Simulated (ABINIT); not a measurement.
# Beyond one shot: TlCl (Pm-3m), part 3 of 4

Wanted: G0W0 and self-consistent gaps of TlCl (Pm-3m), with the cost of the cycles.

ABINIT 10.8.3; PBE and many-body steps on it, plane waves. Known limits of the many-body steps: not at the basis limit; no spin-orbit coupling; coarse k mesh.

So far. Step 11 (QSGW, cycle 3): Against the cycle before, the gap moves by +0.085 eV.

The database entry behind the starting cell differs from later determinations by our own check (0.1 to 0.3 % short, probably kX units), so it need not match the best structure at ambient conditions.

### Step 14. QSGW, cycle 4

This step: QSGW on PBE, plane waves, norm-conserving pseudopotentials.

File run.abi:

```
acell 3*1.0 Angstrom
rprim 
  3.834000000000 0.000000000000 0.000000000000
  0.000000000000 3.834000000000 0.000000000000
  0.000000000000 0.000000000000 3.834000000000
ntypat 2
znucl 81 17
natom 2
typat 1 2
xred 
  0.000000000000 0.000000000000 0.000000000000
  0.500000000000 0.500000000000 0.500000000000
pp_dirpath "pseudos"
pseudos "Tl.upf, Cl.upf"
ecut 34
ngkpt 4 4 4
nshiftk 1
shiftk 0 0 0
kptopt 1
chksymbreak 0
istwfk *1
occopt 1
irdwfk 1
optdriver 4
nband 56
gwcalctyp 28
ecutsigx 34
symsigma 0
nkptgw 10
kptgw 
  0.0000000000 0.0000000000 0.0000000000
  0.2500000000 0.0000000000 0.0000000000
  0.5000000000 0.0000000000 0.0000000000
  0.2500000000 0.2500000000 0.0000000000
  0.5000000000 0.2500000000 0.0000000000
  0.5000000000 0.5000000000 0.0000000000
  0.2500000000 0.2500000000 0.2500000000
  0.5000000000 0.2500000000 0.2500000000
  0.5000000000 0.5000000000 0.2500000000
  0.5000000000 0.5000000000 0.5000000000
bdgw 
  11 20
  11 20
  11 20
  11 20
  11 20
  11 20
  11 20
  11 20
  11 20
  11 20
ecuteps 4
irdscr 1
ppmodel 1
irdqps 1
rhoqpmix 0.3
indata_prefix "in"
outdata_prefix "out"
tmpdata_prefix "tmp"
```

On the command line:

```
OMP_NUM_THREADS=1 mpirun -n 4 abinit run.abi > log
```

The log of the run:

```text
.Version 10.8.3 of ABINIT. v10.8.2 released Aug 2026.

 Symmetries : space group Pm -3 m (#221); Bravais cP (primitive cubic)
[... echo of the input left out ...]
== DATASET  1 ==================================================================
-   mpi_nproc: 4, omp_nthreads: 1 (-1 if OMP is not activated)

--- !DatasetInfo
iteration_state: {dtset: 1, }
dimensions: {natom: 2, nkpt: 10, mband: 56, nsppol: 1, nspinor: 1, nspden: 1, mpw: 3695, }
cutoff_energies: {ecut:  34.0, pawecutdg:  -1.0, }
[...]
.  kptgw no:  3; Maximum DeltaE = (   0.008  -0.018) for band index: 10
[...]
.  kptgw no:  9; Maximum DeltaE = (  -0.010   0.001) for band index:  1
.  kptgw no: 10; Maximum DeltaE = (   0.019   0.000) for band index:  4

== END DATASET(S) ==============================================================
================================================================================

 -outvars: echo values of variables after computation  --------
           etotal      0.0000000000E+00
            nband          56
             nkpt          10
          spgroup         221
 [... the other variables as echoed above ...]

 Calculation completed.
```

It took 65 s on 4 MPI ranks of Arm Neoverse V1, shared host; peak memory 1.1 GiB.

This step gave:

* quasiparticle gap on the mesh: 3.767 eV
* gap of the density functional on the mesh: 2.082 eV
* k of the valence top: 0.5, 0, 0
* k of the conduction bottom: 0.5, 0, 0
* least direct quasiparticle gap on the computed points: 3.767 eV

Against the cycle before, the gap moves by −0.001 eV.

### Step 15. Screening, 4×4×4 mesh, 56 bands, screening to 108.8 eV

This step: RPA screening on PBE, plane waves, norm-conserving pseudopotentials.

File run.abi:

```
acell 3*1.0 Angstrom
rprim 
  3.834000000000 0.000000000000 0.000000000000
  0.000000000000 3.834000000000 0.000000000000
  0.000000000000 0.000000000000 3.834000000000
ntypat 2
znucl 81 17
natom 2
typat 1 2
xred 
  0.000000000000 0.000000000000 0.000000000000
  0.500000000000 0.500000000000 0.500000000000
pp_dirpath "pseudos"
pseudos "Tl.upf, Cl.upf"
ecut 34
ngkpt 4 4 4
nshiftk 1
shiftk 0 0 0
kptopt 1
chksymbreak 0
istwfk *1
occopt 1
irdwfk 1
optdriver 3
nband 56
ecuteps 4
inclvkb 2
awtr 1
symchi 1
gwcalctyp 28
mbpt_sciss 2.098 eV
nqptdm 1
qptdm 
  0 0 0
indata_prefix "in"
outdata_prefix "out"
tmpdata_prefix "tmp"
```

The log of the run:

```text
.Version 10.8.3 of ABINIT. v10.8.2 released Aug 2026.

 Symmetries : space group Pm -3 m (#221); Bravais cP (primitive cubic)
[... echo of the input left out ...]
== DATASET  1 ==================================================================
-   mpi_nproc: 4, omp_nthreads: 1 (-1 if OMP is not activated)

--- !DatasetInfo
iteration_state: {dtset: 1, }
dimensions: {natom: 2, nkpt: 10, mband: 56, nsppol: 1, nspinor: 1, nspden: 1, mpw: 3695, }
cutoff_energies: {ecut:  34.0, pawecutdg:  -1.0, }
[...]
[... chi0 elements left out ...]
 For q-point:  0.000010 0.000020 0.000030
  dielectric constant =   4.2298
  dielectric constant without local fields =   4.8697

  Average fulfillment of the sum rule on Im[epsilon] for q-point    1 :     50.90  [%]
[... wings left out ...]
== END DATASET(S) ==============================================================
================================================================================

 -outvars: echo values of variables after computation  --------
           etotal      0.0000000000E+00
            nband          56
             nkpt          10
          spgroup         221
 [... the other variables as echoed above ...]

 Calculation completed.
```

Elapsed: 5.3 s, on 4 MPI ranks; peak memory 0.47 GiB; 21 s of CPU time.

This step gave:

```
ε∞ with local fields, on this mesh, along the program's q direction : 4.230
the same without local fields                                       : 4.870
plasma frequency                                                    : 26.17 eV
plane waves in the screening matrix                                 : 147
```

This screening uses the functional's bands under a rigid shift, the mean opening of the cycle before.

### Step 16. Screening, 4×4×4 mesh, 56 bands, screening to 108.8 eV

This step: RPA screening on PBE from quasiparticle energies and orbitals, plane waves, norm-conserving pseudopotentials.

Changes to run.abi since step 15:

```diff
@@ -29,7 +29,15 @@
 symchi 1
+irdqps 1
 gwcalctyp 28
-mbpt_sciss 2.098 eV
-nqptdm 1
+nqptdm 9
 qptdm 
-  0 0 0
+  0.2500000000 0.0000000000 0.0000000000
+  0.5000000000 0.0000000000 0.0000000000
+  0.2500000000 0.2500000000 0.0000000000
+  0.5000000000 0.2500000000 0.0000000000
+  0.5000000000 0.5000000000 0.0000000000
+  0.2500000000 0.2500000000 0.2500000000
+  0.5000000000 0.2500000000 0.2500000000
+  0.5000000000 0.5000000000 0.2500000000
+  0.5000000000 0.5000000000 0.5000000000
 indata_prefix "in"
```

File mrgscr.stdin:

```
2
merged
q0_SCR
out_SCR
1
```

On the command line:

```
OMP_NUM_THREADS=1 mpirun -n 4 abinit run.abi > log; mrgscr < mrgscr.stdin
```

The log of the run:

```text
.Version 10.8.3 of ABINIT. v10.8.2 released Aug 2026.

 Symmetries : space group Pm -3 m (#221); Bravais cP (primitive cubic)
[... echo of the input left out ...]
== DATASET  1 ==================================================================
-   mpi_nproc: 4, omp_nthreads: 1 (-1 if OMP is not activated)

--- !DatasetInfo
iteration_state: {dtset: 1, }
dimensions: {natom: 2, nkpt: 10, mband: 56, nsppol: 1, nspinor: 1, nspden: 1, mpw: 3695, }
cutoff_energies: {ecut:  34.0, pawecutdg:  -1.0, }
[...]
q-point number  1        q = ( 0.250000, 0.000000, 0.000000) [r.l.u.]
--------------------------------------------------------------------------------
[... chi0 elements left out ...]
  Average fulfillment of the sum rule on Im[epsilon] for q-point    2 :     72.46  [%]

--------------------------------------------------------------------------------
  q-point number  2        q = ( 0.500000, 0.000000, 0.000000) [r.l.u.]
--------------------------------------------------------------------------------
[... chi0 elements left out ...]
  Average fulfillment of the sum rule on Im[epsilon] for q-point    3 :     63.17  [%]

 [... 7 further q-points ...]
```

The job ended after 12 s (4 MPI ranks; peak memory 0.58 GiB).

This step gave:

```
plasma frequency                    : 26.17 eV
plane waves in the screening matrix : 147
```

This screening reads the quasiparticle levels of the cycle before.

### Step 17. QSGW, cycle 5

This step: QSGW on PBE, plane waves, norm-conserving pseudopotentials.

Changes to run.abi since step 16:

```diff
@@ -23,12 +23,10 @@
 irdwfk 1
-optdriver 3
+optdriver 4
 nband 56
-ecuteps 4
-inclvkb 2
-awtr 1
-symchi 1
-irdqps 1
 gwcalctyp 28
-nqptdm 9
-qptdm 
+ecutsigx 34
+symsigma 0
+nkptgw 10
+kptgw 
+  0.0000000000 0.0000000000 0.0000000000
   0.2500000000 0.0000000000 0.0000000000
@@ -42,2 +40,18 @@
   0.5000000000 0.5000000000 0.5000000000
+bdgw 
+  11 20
+  11 20
+  11 20
+  11 20
+  11 20
+  11 20
+  11 20
+  11 20
+  11 20
+  11 20
+ecuteps 4
+irdscr 1
+ppmodel 1
+irdqps 1
+rhoqpmix 0.3
 indata_prefix "in"
```

On the command line:

```
OMP_NUM_THREADS=1 mpirun -n 4 abinit run.abi > log
```

The log of the run:

```text
.Version 10.8.3 of ABINIT. v10.8.2 released Aug 2026.

 Symmetries : space group Pm -3 m (#221); Bravais cP (primitive cubic)
[... echo of the input left out ...]
== DATASET  1 ==================================================================
-   mpi_nproc: 4, omp_nthreads: 1 (-1 if OMP is not activated)

--- !DatasetInfo
iteration_state: {dtset: 1, }
dimensions: {natom: 2, nkpt: 10, mband: 56, nsppol: 1, nspinor: 1, nspden: 1, mpw: 3695, }
cutoff_energies: {ecut:  34.0, pawecutdg:  -1.0, }
[...]
.  kptgw no:  3; Maximum DeltaE = (   0.027   0.000) for band index:  2
[...]
.  kptgw no:  9; Maximum DeltaE = (   0.013  -0.000) for band index:  4
.  kptgw no: 10; Maximum DeltaE = (  -0.008   0.000) for band index:  1

== END DATASET(S) ==============================================================
================================================================================

 -outvars: echo values of variables after computation  --------
           etotal      0.0000000000E+00
            nband          56
             nkpt          10
          spgroup         221
 [... the other variables as echoed above ...]

 Calculation completed.
```

It took 65 s on 4 MPI ranks; peak memory 1.1 GiB.

This step gave:

| Property | Result |
| --- | --- |
| quasiparticle gap on the mesh | 3.743 eV |
| gap of the density functional on the mesh | 2.082 eV |
| k of the valence top | 0.5, 0, 0 |
| k of the conduction bottom | 0.5, 0, 0 |
| least direct quasiparticle gap on the computed points | 3.743 eV |

Against the cycle before, the gap moves by −0.024 eV.

### Step 18. Screening, 4×4×4 mesh, 56 bands, screening to 108.8 eV

This step: RPA screening on PBE, plane waves, norm-conserving pseudopotentials.

File run.abi:

```
acell 3*1.0 Angstrom
rprim 
  3.834000000000 0.000000000000 0.000000000000
  0.000000000000 3.834000000000 0.000000000000
  0.000000000000 0.000000000000 3.834000000000
ntypat 2
znucl 81 17
natom 2
typat 1 2
xred 
  0.000000000000 0.000000000000 0.000000000000
  0.500000000000 0.500000000000 0.500000000000
pp_dirpath "pseudos"
pseudos "Tl.upf, Cl.upf"
ecut 34
ngkpt 4 4 4
nshiftk 1
shiftk 0 0 0
kptopt 1
chksymbreak 0
istwfk *1
occopt 1
irdwfk 1
optdriver 3
nband 56
ecuteps 4
inclvkb 2
awtr 1
symchi 1
gwcalctyp 28
mbpt_sciss 2.076 eV
nqptdm 1
qptdm 
  0 0 0
indata_prefix "in"
outdata_prefix "out"
tmpdata_prefix "tmp"
```

The log of the run:

```text
.Version 10.8.3 of ABINIT. v10.8.2 released Aug 2026.

 Symmetries : space group Pm -3 m (#221); Bravais cP (primitive cubic)
[... echo of the input left out ...]
== DATASET  1 ==================================================================
-   mpi_nproc: 4, omp_nthreads: 1 (-1 if OMP is not activated)

--- !DatasetInfo
iteration_state: {dtset: 1, }
dimensions: {natom: 2, nkpt: 10, mband: 56, nsppol: 1, nspinor: 1, nspden: 1, mpw: 3695, }
cutoff_energies: {ecut:  34.0, pawecutdg:  -1.0, }
[...]
[... chi0 elements left out ...]
 For q-point:  0.000010 0.000020 0.000030
  dielectric constant =   4.2387
  dielectric constant without local fields =   4.8807

  Average fulfillment of the sum rule on Im[epsilon] for q-point    1 :     50.86  [%]
[... wings left out ...]
== END DATASET(S) ==============================================================
================================================================================

 -outvars: echo values of variables after computation  --------
           etotal      0.0000000000E+00
            nband          56
             nkpt          10
          spgroup         221
 [... the other variables as echoed above ...]

 Calculation completed.
```

Elapsed: 5.4 s, on 4 MPI ranks; peak memory 0.47 GiB; 21 s of CPU time.

Numbers from this step:

| Quantity | Value |
| --- | --- |
| ε∞ with local fields, on this mesh, along the program's q direction | 4.239 |
| the same without local fields | 4.881 |
| plasma frequency | 26.17 eV |
| plane waves in the screening matrix | 147 |

This screening uses the functional's bands under a rigid shift, the mean opening of the cycle before.

### Step 19. Screening, 4×4×4 mesh, 56 bands, screening to 108.8 eV

This step: RPA screening on PBE from quasiparticle energies and orbitals, plane waves, norm-conserving pseudopotentials.

Changes to run.abi since step 18:

```diff
@@ -29,7 +29,15 @@
 symchi 1
+irdqps 1
 gwcalctyp 28
-mbpt_sciss 2.076 eV
-nqptdm 1
+nqptdm 9
 qptdm 
-  0 0 0
+  0.2500000000 0.0000000000 0.0000000000
+  0.5000000000 0.0000000000 0.0000000000
+  0.2500000000 0.2500000000 0.0000000000
+  0.5000000000 0.2500000000 0.0000000000
+  0.5000000000 0.5000000000 0.0000000000
+  0.2500000000 0.2500000000 0.2500000000
+  0.5000000000 0.2500000000 0.2500000000
+  0.5000000000 0.5000000000 0.2500000000
+  0.5000000000 0.5000000000 0.5000000000
 indata_prefix "in"
```

mrgscr.stdin is that of step 16.

On the command line:

```
OMP_NUM_THREADS=1 mpirun -n 4 abinit run.abi > log; mrgscr < mrgscr.stdin
```

The log of the run:

```text
.Version 10.8.3 of ABINIT. v10.8.2 released Aug 2026.

 Symmetries : space group Pm -3 m (#221); Bravais cP (primitive cubic)
[... echo of the input left out ...]
== DATASET  1 ==================================================================
-   mpi_nproc: 4, omp_nthreads: 1 (-1 if OMP is not activated)

--- !DatasetInfo
iteration_state: {dtset: 1, }
dimensions: {natom: 2, nkpt: 10, mband: 56, nsppol: 1, nspinor: 1, nspden: 1, mpw: 3695, }
cutoff_energies: {ecut:  34.0, pawecutdg:  -1.0, }
[...]
q-point number  1        q = ( 0.250000, 0.000000, 0.000000) [r.l.u.]
--------------------------------------------------------------------------------
[... chi0 elements left out ...]
  Average fulfillment of the sum rule on Im[epsilon] for q-point    2 :     72.45  [%]

--------------------------------------------------------------------------------
  q-point number  2        q = ( 0.500000, 0.000000, 0.000000) [r.l.u.]
--------------------------------------------------------------------------------
[... chi0 elements left out ...]
  Average fulfillment of the sum rule on Im[epsilon] for q-point    3 :     63.16  [%]

 [... 7 further q-points ...]
```

Elapsed: 12 s, on 4 MPI ranks; peak memory 0.58 GiB; 47 s of CPU time.

Numbers from this step:

| Quantity | Value |
| --- | --- |
| plasma frequency | 26.17 eV |
| plane waves in the screening matrix | 147 |

This screening reads the quasiparticle levels of the cycle before.

### Step 20. QSGW, cycle 6

This step: QSGW on PBE, plane waves, norm-conserving pseudopotentials.

Changes to run.abi since step 19:

```diff
@@ -23,12 +23,10 @@
 irdwfk 1
-optdriver 3
+optdriver 4
 nband 56
-ecuteps 4
-inclvkb 2
-awtr 1
-symchi 1
-irdqps 1
 gwcalctyp 28
-nqptdm 9
-qptdm 
+ecutsigx 34
+symsigma 0
+nkptgw 10
+kptgw 
+  0.0000000000 0.0000000000 0.0000000000
   0.2500000000 0.0000000000 0.0000000000
@@ -42,2 +40,18 @@
   0.5000000000 0.5000000000 0.5000000000
+bdgw 
+  11 20
+  11 20
+  11 20
+  11 20
+  11 20
+  11 20
+  11 20
+  11 20
+  11 20
+  11 20
+ecuteps 4
+irdscr 1
+ppmodel 1
+irdqps 1
+rhoqpmix 0.3
 indata_prefix "in"
```

On the command line:

```
OMP_NUM_THREADS=1 mpirun -n 4 abinit run.abi > log
```

The log of the run:

```text
.Version 10.8.3 of ABINIT. v10.8.2 released Aug 2026.

 Symmetries : space group Pm -3 m (#221); Bravais cP (primitive cubic)
[... echo of the input left out ...]
== DATASET  1 ==================================================================
-   mpi_nproc: 4, omp_nthreads: 1 (-1 if OMP is not activated)

--- !DatasetInfo
iteration_state: {dtset: 1, }
dimensions: {natom: 2, nkpt: 10, mband: 56, nsppol: 1, nspinor: 1, nspden: 1, mpw: 3695, }
cutoff_energies: {ecut:  34.0, pawecutdg:  -1.0, }
[...]
.  kptgw no:  3; Maximum DeltaE = (   0.018  -0.000) for band index:  3
[...]
.  kptgw no:  9; Maximum DeltaE = (   0.010   0.000) for band index:  4
.  kptgw no: 10; Maximum DeltaE = (   0.014   0.001) for band index:  3

== END DATASET(S) ==============================================================
================================================================================

 -outvars: echo values of variables after computation  --------
           etotal      0.0000000000E+00
            nband          56
             nkpt          10
          spgroup         221
 [... the other variables as echoed above ...]

 Calculation completed.
```

The job ended after 65 s (4 MPI ranks; peak memory 1.1 GiB; 4.3 min of CPU time).

This step gave:

```
quasiparticle gap on the mesh                         : 3.723 eV
gap of the density functional on the mesh             : 2.082 eV
k of the valence top                                  : 0.5, 0, 0
k of the conduction bottom                            : 0.5, 0, 0
least direct quasiparticle gap on the computed points : 3.723 eV
```

Against the cycle before, the gap moves by −0.020 eV.

### Step 21. Screening, 4×4×4 mesh, 56 bands, screening to 108.8 eV

This step: RPA screening on PBE, plane waves, norm-conserving pseudopotentials.

File run.abi:

```
acell 3*1.0 Angstrom
rprim 
  3.834000000000 0.000000000000 0.000000000000
  0.000000000000 3.834000000000 0.000000000000
  0.000000000000 0.000000000000 3.834000000000
ntypat 2
znucl 81 17
natom 2
typat 1 2
xred 
  0.000000000000 0.000000000000 0.000000000000
  0.500000000000 0.500000000000 0.500000000000
pp_dirpath "pseudos"
pseudos "Tl.upf, Cl.upf"
ecut 34
ngkpt 4 4 4
nshiftk 1
shiftk 0 0 0
kptopt 1
chksymbreak 0
istwfk *1
occopt 1
irdwfk 1
optdriver 3
nband 56
ecuteps 4
inclvkb 2
awtr 1
symchi 1
gwcalctyp 28
mbpt_sciss 2.058 eV
nqptdm 1
qptdm 
  0 0 0
indata_prefix "in"
outdata_prefix "out"
tmpdata_prefix "tmp"
```

The log of the run:

```text
.Version 10.8.3 of ABINIT. v10.8.2 released Aug 2026.

 Symmetries : space group Pm -3 m (#221); Bravais cP (primitive cubic)
[... echo of the input left out ...]
== DATASET  1 ==================================================================
-   mpi_nproc: 4, omp_nthreads: 1 (-1 if OMP is not activated)

--- !DatasetInfo
iteration_state: {dtset: 1, }
dimensions: {natom: 2, nkpt: 10, mband: 56, nsppol: 1, nspinor: 1, nspden: 1, mpw: 3695, }
cutoff_energies: {ecut:  34.0, pawecutdg:  -1.0, }
[...]
[... chi0 elements left out ...]
 For q-point:  0.000010 0.000020 0.000030
  dielectric constant =   4.2461
  dielectric constant without local fields =   4.8897

  Average fulfillment of the sum rule on Im[epsilon] for q-point    1 :     50.83  [%]
[... wings left out ...]
== END DATASET(S) ==============================================================
================================================================================

 -outvars: echo values of variables after computation  --------
           etotal      0.0000000000E+00
            nband          56
             nkpt          10
          spgroup         221
 [... the other variables as echoed above ...]

 Calculation completed.
```

Run time: 5.3 s. Hardware: 4 MPI ranks; peak memory 0.47 GiB; 21 s of CPU time.

This step gave:

```yaml
eps_infinity_with_local_fields_on_this_mesh_along_the_program_s_q_direction: 4.246
the_same_without_local_fields: 4.890
plasma_frequency: 26.17 eV
plane_waves_in_the_screening_matrix: 147
```

This screening uses the functional's bands under a rigid shift, the mean opening of the cycle before.

[end of part 3 of 4]

[Paths, hosts, dates, memory and timing lines, banners, echoed tables and standing remarks are left out of the program output.]

[Logs are printed without paths, hosts, clocks, repeated set-up lines and the standing remarks that a program may print on its own settings, such as how far it seeks lower states.]

[Runs of the session that timed out or met a known fault of the program may be left out.]

[Hosts, paths, dates, database ids (printed as entryN), source tags and the programs' standing remarks are cut or masked in the printed files.]

[G0W0 gaps are taken among the corrected bands and points alone; a level outside them can change the order at an edge.]

[Where the unnamed code stands beside ABINIT at settings called matched, ABINIT's density can come from a denser mesh and the files from another edition; pairs whose starting gaps differed by over 0.03 eV were left out, so agreement reads better than it is.]
